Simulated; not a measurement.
## AlN (F-43m): stress along the axis against strain, fitted and tested on a withheld row

System: AlN (F-43m), 1 N and 1 Al in the cell. From the study “AlN (F-43m): modes against uniaxial strain along [001]”.

Method: DFT PBE, scalar-relativistic, plane waves, PAW; PAW set soft_1. Settings shared by all rows: cutoff 420 eV. Only the zone centre was solved, so an instability at another wavevector cannot show here.

Stress is positive in compression; energies are extrapolated to zero smearing, and E0 is that at rest; the edges not held and the atoms are relaxed in each cell.

Results; the value marked ? is withheld:

```
strain (%)  stress along the axis (GPa)
        -4                         6.08
        -3                         4.76
        -2                            ?
        -1                         1.72
         0                         0.00
         1                        -1.85
         2                        -3.83
         3                        -5.93
         4                        -8.15
```

Q: What stress along the axis should the row at strain = -2 % hold? Fit a suitable law to the other rows.

**Law.** Hooke's law makes the stress proportional to the strain at first, and higher-order elasticity bends the line, so a cubic is fitted; stress is positive in compression. In symbols, σ = c0 + c1 x + c2 x² + c3 x³, x in %, with stress along the axis in GPa.

**Fit.** Least squares on 8 rows gives c0 = -0.0011805, c1 = -1.786, c2 = -0.064683 and c3 = 4.5379e-4.

```csv
strain (%),computed,fit,computed − fit
-4,6.08,6.079,0.001
-3,4.76,4.762,-0.002
-1,1.72,1.720,0.000
0,0.00,-0.001,0.001
1,-1.85,-1.851,0.001
2,-3.83,-3.828,-0.002
3,-5.93,-5.929,-0.001
4,-8.15,-8.151,0.001
```

The slope at zero strain gives a Young’s modulus of −100 c1 = 179 GPa along [001].

**Prediction.** At strain = -2 % the law predicts 3.308 GPa. The computed value is 3.31 GPa, within one unit of its last digit of the prediction. The row lies between fitted rows, so this is an interpolation. The miss is of the size of the rounding of the printed values.

Wall times in the study that this comes from, which may hold more runs than are used here (PBE, AlN, 2 atoms, cutoff 420 eV), all on 4 threads of Arm Neoverse V2, shared host:

| run | k-mesh | runs | wall time |
| --- | --- | --- | --- |
| cell relaxation | 10×10×10 | 1 | 2.1 s |
| cell relaxation | 12×12×12 | 9 | 0.98 to 4.4 s each |
| DFPT phonons | 12×12×12 | 9 | 4.7 to 27 s each |

[Logs are printed without paths, hosts, clocks, repeated set-up lines and the standing remarks that a program may print on its own settings, such as how far it seeks lower states.]

[Hosts, paths, dates, database ids (printed as entryN), source tags and the programs' standing remarks are cut or masked in the printed files.]
